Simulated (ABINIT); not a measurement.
Two runs on Tellurium (P3_121, 3 atoms a cell).

The database entry behind the starting cell differs from later determinations by our own check (inner coordinate of an old entry), so it need not match the best structure at ambient conditions.

Symmetry: P3_121, No. 152, trigonal system. Conventional cell: a = 4.454 Å, b = 4.454 Å, c = 5.924 Å, α = 90.00°, β = 90.00°, γ = 120.00°. Nearest to Te lie 2 Te at 2.86 Å.

```xyz
3
Lattice="4.4540 0.0000 0.0000 -2.2270 3.8573 0.0000 0.0000 0.0000 5.9240" Properties=species:S:1:pos:R:3 pbc="T T T"
Te    1.1981    0.0000    1.9747
Te   -0.5991    1.0376    3.9493
Te    1.6279    2.8197    0.0000
```

The cell and positions come from the Crystallography Open Database and are kept as given unless a step says otherwise. Spin-orbit coupling is left out unless a run names it.

The first (ABINIT, G0W0 on PBE, norm-conserving files, 3×3×2 mesh, 112 bands, screening to 108.8 eV, Godby-Needs plasmon pole) moved the gap on the mesh from 0.19 eV to 0.43 eV.

What gap does the second give (ABINIT, QSGW on PBE, norm-conserving files, 3×3×2 mesh, 112 bands, screening to 108.8 eV, Godby-Needs plasmon pole, carried to self-consistency)?

0.49 eV, that is +0.07 eV from the first. Updating levels and orbitals weakens the screening, and without vertex terms the gap overshoots.

The 3×3×2 mesh is coarse for this cell, which bears on the long-range parts of exchange and screening.

With atoms this heavy and so narrow a gap, spin-orbit coupling can invert the bands. These scalar-relativistic gaps are then model values, not to be set against experiment, and a spin-orbit change taken from DFT can't simply be added.

Wall times in the study that this comes from, which may hold more runs than are used here (ABINIT, PBE, Te, 3 atoms, cutoff 39 Ha), all on 4 MPI ranks of Arm Neoverse V1, shared host:

| run | k-mesh | bands | screening cutoff | frequencies | runs | wall time |
| --- | --- | --- | --- | --- | --- | --- |
| SCF | 3×3×4 | – | – | – | 1 | 42 s |
| states at fixed density | 3×3×2 | 122 | – | – | 1 | 69 s |
| screening | 3×3×2 | 112 | 4 Ha | plasmon pole | 1 | 54 s |
| G0W0 self-energy | 3×3×2 | 112 | 4 Ha | plasmon pole | 1 | 10 s |
| QSGW self-energy, one cycle | 3×3×2 | 112 | 4 Ha | plasmon pole | 5 | 94 to 95 s each |
| screening, one cycle | 3×3×2 | 112 | 4 Ha | plasmon pole | 8 | 26 to 30 s each |

Each time is that of one step. Some steps read the files of earlier runs, which need not all be listed here.

[Paths, hosts, dates, memory and timing lines, banners, echoed tables and standing remarks are left out of the program output.]

[Logs are printed without paths, hosts, clocks, repeated set-up lines and the standing remarks that a program may print on its own settings, such as how far it seeks lower states.]

[Runs of the session that timed out or met a known fault of the program may be left out.]

[Hosts, paths, dates, database ids (printed as entryN), source tags and the programs' standing remarks are cut or masked in the printed files.]

[G0W0 gaps are taken among the corrected bands and points alone; a level outside them can change the order at an edge.]

[Where the unnamed code stands beside ABINIT at settings called matched, ABINIT's density can come from a denser mesh and the files from another edition; pairs whose starting gaps differed by over 0.03 eV were left out, so agreement reads better than it is.]
